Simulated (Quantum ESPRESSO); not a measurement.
Consider K2Se (Fm-3m).

```
Se K
1.0
     0.00000    3.83800    3.83800
     3.83800    0.00000    3.83800
     3.83800    3.83800    0.00000
Se K
1 2
Direct
  0.00000 0.00000 0.00000
  0.75000 0.75000 0.75000
  0.25000 0.25000 0.25000
```

Absorber: atom 2, with 4 Se at 3.32 Å (tetrahedral, site symmetry -43m). Method: Quantum ESPRESSO XSpectra, PBEsol, full core hole (charged cell), 3-atom cell with 5.4 Å between holes, 5×5×5 k points, dipole transitions, Lorentzian half width 0.37 eV up to 4 eV, rising linearly to 2.5 eV at 25 eV (counted from xe0, 1.0 eV below the zero used here).

What does the K K edge look like?

Main maxima up to 30 eV above the zero (height): 4.6 eV (1.91), 10.4 eV (1.61) and 20.9 eV (1.10). A K edge sees empty p states on the absorber. The total-energy difference plus the lowest empty eigenvalue puts the zero at 3618.13 eV. One term is added: -19.86 eV, since the hole is spin-paired here and a spin-polarised one costs that much less in the free atom (computed apart). The photon energy is then 3598.27 eV. The tabulated edge of the element is 3608.4 eV. The functional and the charged cell's background leave an error in such absolute values: in the free atom PBEsol prices this hole 5.3 eV below PBE (computed apart), and PBE is itself good to a few eV.

The K K spectrum (energy from the lowest empty level; intensity scaled to a mean of 1 over the first 20 eV; the points at xe0, where the cut of filled states can leave a spike, are interpolated):

```csv
E (eV),intensity
-2.0,0.03
-1.4,0.04
-0.8,0.05
-0.2,0.07
0.4,0.11
1.0,0.25
1.6,0.47
2.2,0.50
2.8,0.69
3.4,0.80
4.0,1.44
4.6,1.91
5.2,1.58
5.8,0.99
6.4,0.78
7.0,0.76
7.6,0.76
8.2,0.83
8.8,0.98
9.4,1.27
10.0,1.55
10.6,1.60
11.2,1.45
11.8,1.27
12.4,1.14
13.0,1.06
13.6,1.02
14.2,0.99
14.8,0.96
15.4,0.95
16.0,0.95
16.6,0.97
17.2,0.99
17.8,1.01
18.4,1.02
19.0,1.04
19.6,1.07
20.2,1.09
20.8,1.10
21.4,1.10
22.0,1.08
22.6,1.06
23.2,1.04
23.8,1.03
24.4,1.04
25.0,1.04
25.6,1.05
26.2,1.05
26.8,1.04
27.4,1.03
28.0,1.02
28.6,1.01
29.2,1.00
29.8,0.99
30.4,0.98
31.0,0.97
31.6,0.96
```

The holes are only 5.4 Å apart, so the shape is probably not converged with cell size; no larger cell was run here. The structure is a published determination, not relaxed.

What the underlying runs cost (PBEsol, K2Se, 3 atoms, cutoff 45 Ry), on shared hosts:

| program | run | k-mesh | core hole | hardware | wall time |
| --- | --- | --- | --- | --- | --- |
| Quantum ESPRESSO's pw.x | SCF | 6×6×6 | – | 4 MPI ranks of Arm Neoverse V1 | 12 s |
| Quantum ESPRESSO's pw.x | SCF | 4×4×4 | FCH | 4 MPI ranks of Arm Neoverse V1 | 10 s |
| Quantum ESPRESSO's xspectra.x | a stored spectrum broadened anew | 5×5×5 | FCH | 1 thread of Arm Neoverse V1 | 2 s |

Each time is that of one step. Some steps read the files of earlier runs, which need not all be listed here.

[Banner, clock and machine lines of the logs are left out without a mark of their own.]

[Logs are printed without paths, hosts, clocks, repeated set-up lines and the standing remarks that a program may print on its own settings, such as how far it seeks lower states.]

[Hosts, paths, dates, database ids (printed as entryN), source tags and the programs' standing remarks are cut or masked in the printed files.]

[Lists of maxima count a maximum above −3 eV only where it reaches 4 % of the highest in the window and stands out from its surroundings by 2 % of it (1.5 % where it reaches 55 %); shoulders and weaker maxima are passed over, and of the rest the first, up to two pre-edge ones and the few strongest are named.]

[This study's Quantum ESPRESSO runs used version 7.5.]
